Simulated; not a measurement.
System: BiClO (P4/nmm), space group P4/nmm.

```xyz
6
Lattice="3.8944 0.0000 0.0000 0.0000 3.8944 0.0000 0.0000 0.0000 7.5785" Properties=species:S:1:pos:R:3 pbc="T T T"
Bi    1.9472    0.0000    2.5331
Bi    0.0000    1.9472    5.0454
Cl    0.0000    1.9472    1.1769
Cl    1.9472    0.0000    6.4016
O     0.0000    0.0000    3.7892
O     1.9472    1.9472    3.7892
```

Method: DFT r2SCAN, scalar-relativistic, plane waves, PAW; PAW set soft_1. Run with cutoff 500 eV, 8×8×4 k-mesh, fixed occupations, PAW set soft 1. Spin-orbit coupling is left out, which can matter for the heavy elements here.

**Question.** Give the Born charge (rows field, columns displacement) at this level of theory.

Neutrality makes the Born charges add up to zero. Symmetry leaves 3 kinds of site among the 6 atoms, and equivalent atoms share their principal values. Mean Born charge (rows field, columns displacement): Bi1 4.71, Cl3 -1.83, O5 -2.89 e.

Born charge (rows field, columns displacement) (e), principal values of the symmetric part by kind of site:

```
atom  atoms with these values    low  middle   high   mean
 Bi1                        2   3.29    5.42   5.42   4.71
 Cl3                        2  -2.09   -2.09  -1.31  -1.83
  O5                        2  -3.34   -3.34  -1.98  -2.89
```

In full for Bi1:

```
5.42 0.00 0.00
0.00 5.42 0.00
0.00 0.00 3.29
```

Measured cost of this study's runs, whether or not they are used above (BiClO, 6 atoms), all on 1 × NVIDIA GB200 with 16 threads of Arm Neoverse V2, shared host:

| run | level | k-mesh | cutoff | q-mesh | supercell | runs | wall time |
| --- | --- | --- | --- | --- | --- | --- | --- |
| SCF | PBEsol | 6×6×4 | 420 eV | – | – | 1 | 1.4 s |
| cell relaxation | PBEsol | 6×6×4 | 420 eV | – | – | 1 | 4.1 s |
| cell relaxation | PBEsol | 8×8×4 | 420 eV | – | – | 1 | 3.6 s |
| DFPT phonons and Raman tensors | PBEsol | 8×8×4 | 420 eV | – | – | 2 | 14 s each |
| DFPT phonons | PBEsol | 8×8×4 | 420 eV | 4×4×2 | – | 1 | 7.2 s |
| cell relaxation | LDA | 8×8×4 | 420 eV | – | – | 1 | 5.6 s |
| DFPT phonons and Raman tensors | LDA | 8×8×4 | 420 eV | – | – | 1 | 13 s |
| cell relaxation | r2SCAN | 8×8×4 | 500 eV | – | – | 1 | 5.8 s |
| DFPT phonons | r2SCAN | 8×8×4 | 500 eV | – | – | 1 | 16 s |
| cell relaxation | HSE06 | 6×6×4 | 420 eV | – | – | 1 | 90 s |
| finite-displacement phonons | HSE06 | 6×6×4 | 420 eV | – | 1×1×1 | 1 | 15 s |

[Logs are printed without paths, hosts, clocks, repeated set-up lines and the standing remarks that a program may print on its own settings, such as how far it seeks lower states.]

[Hosts, paths, dates, database ids (printed as entryN), source tags and the programs' standing remarks are cut or masked in the printed files.]
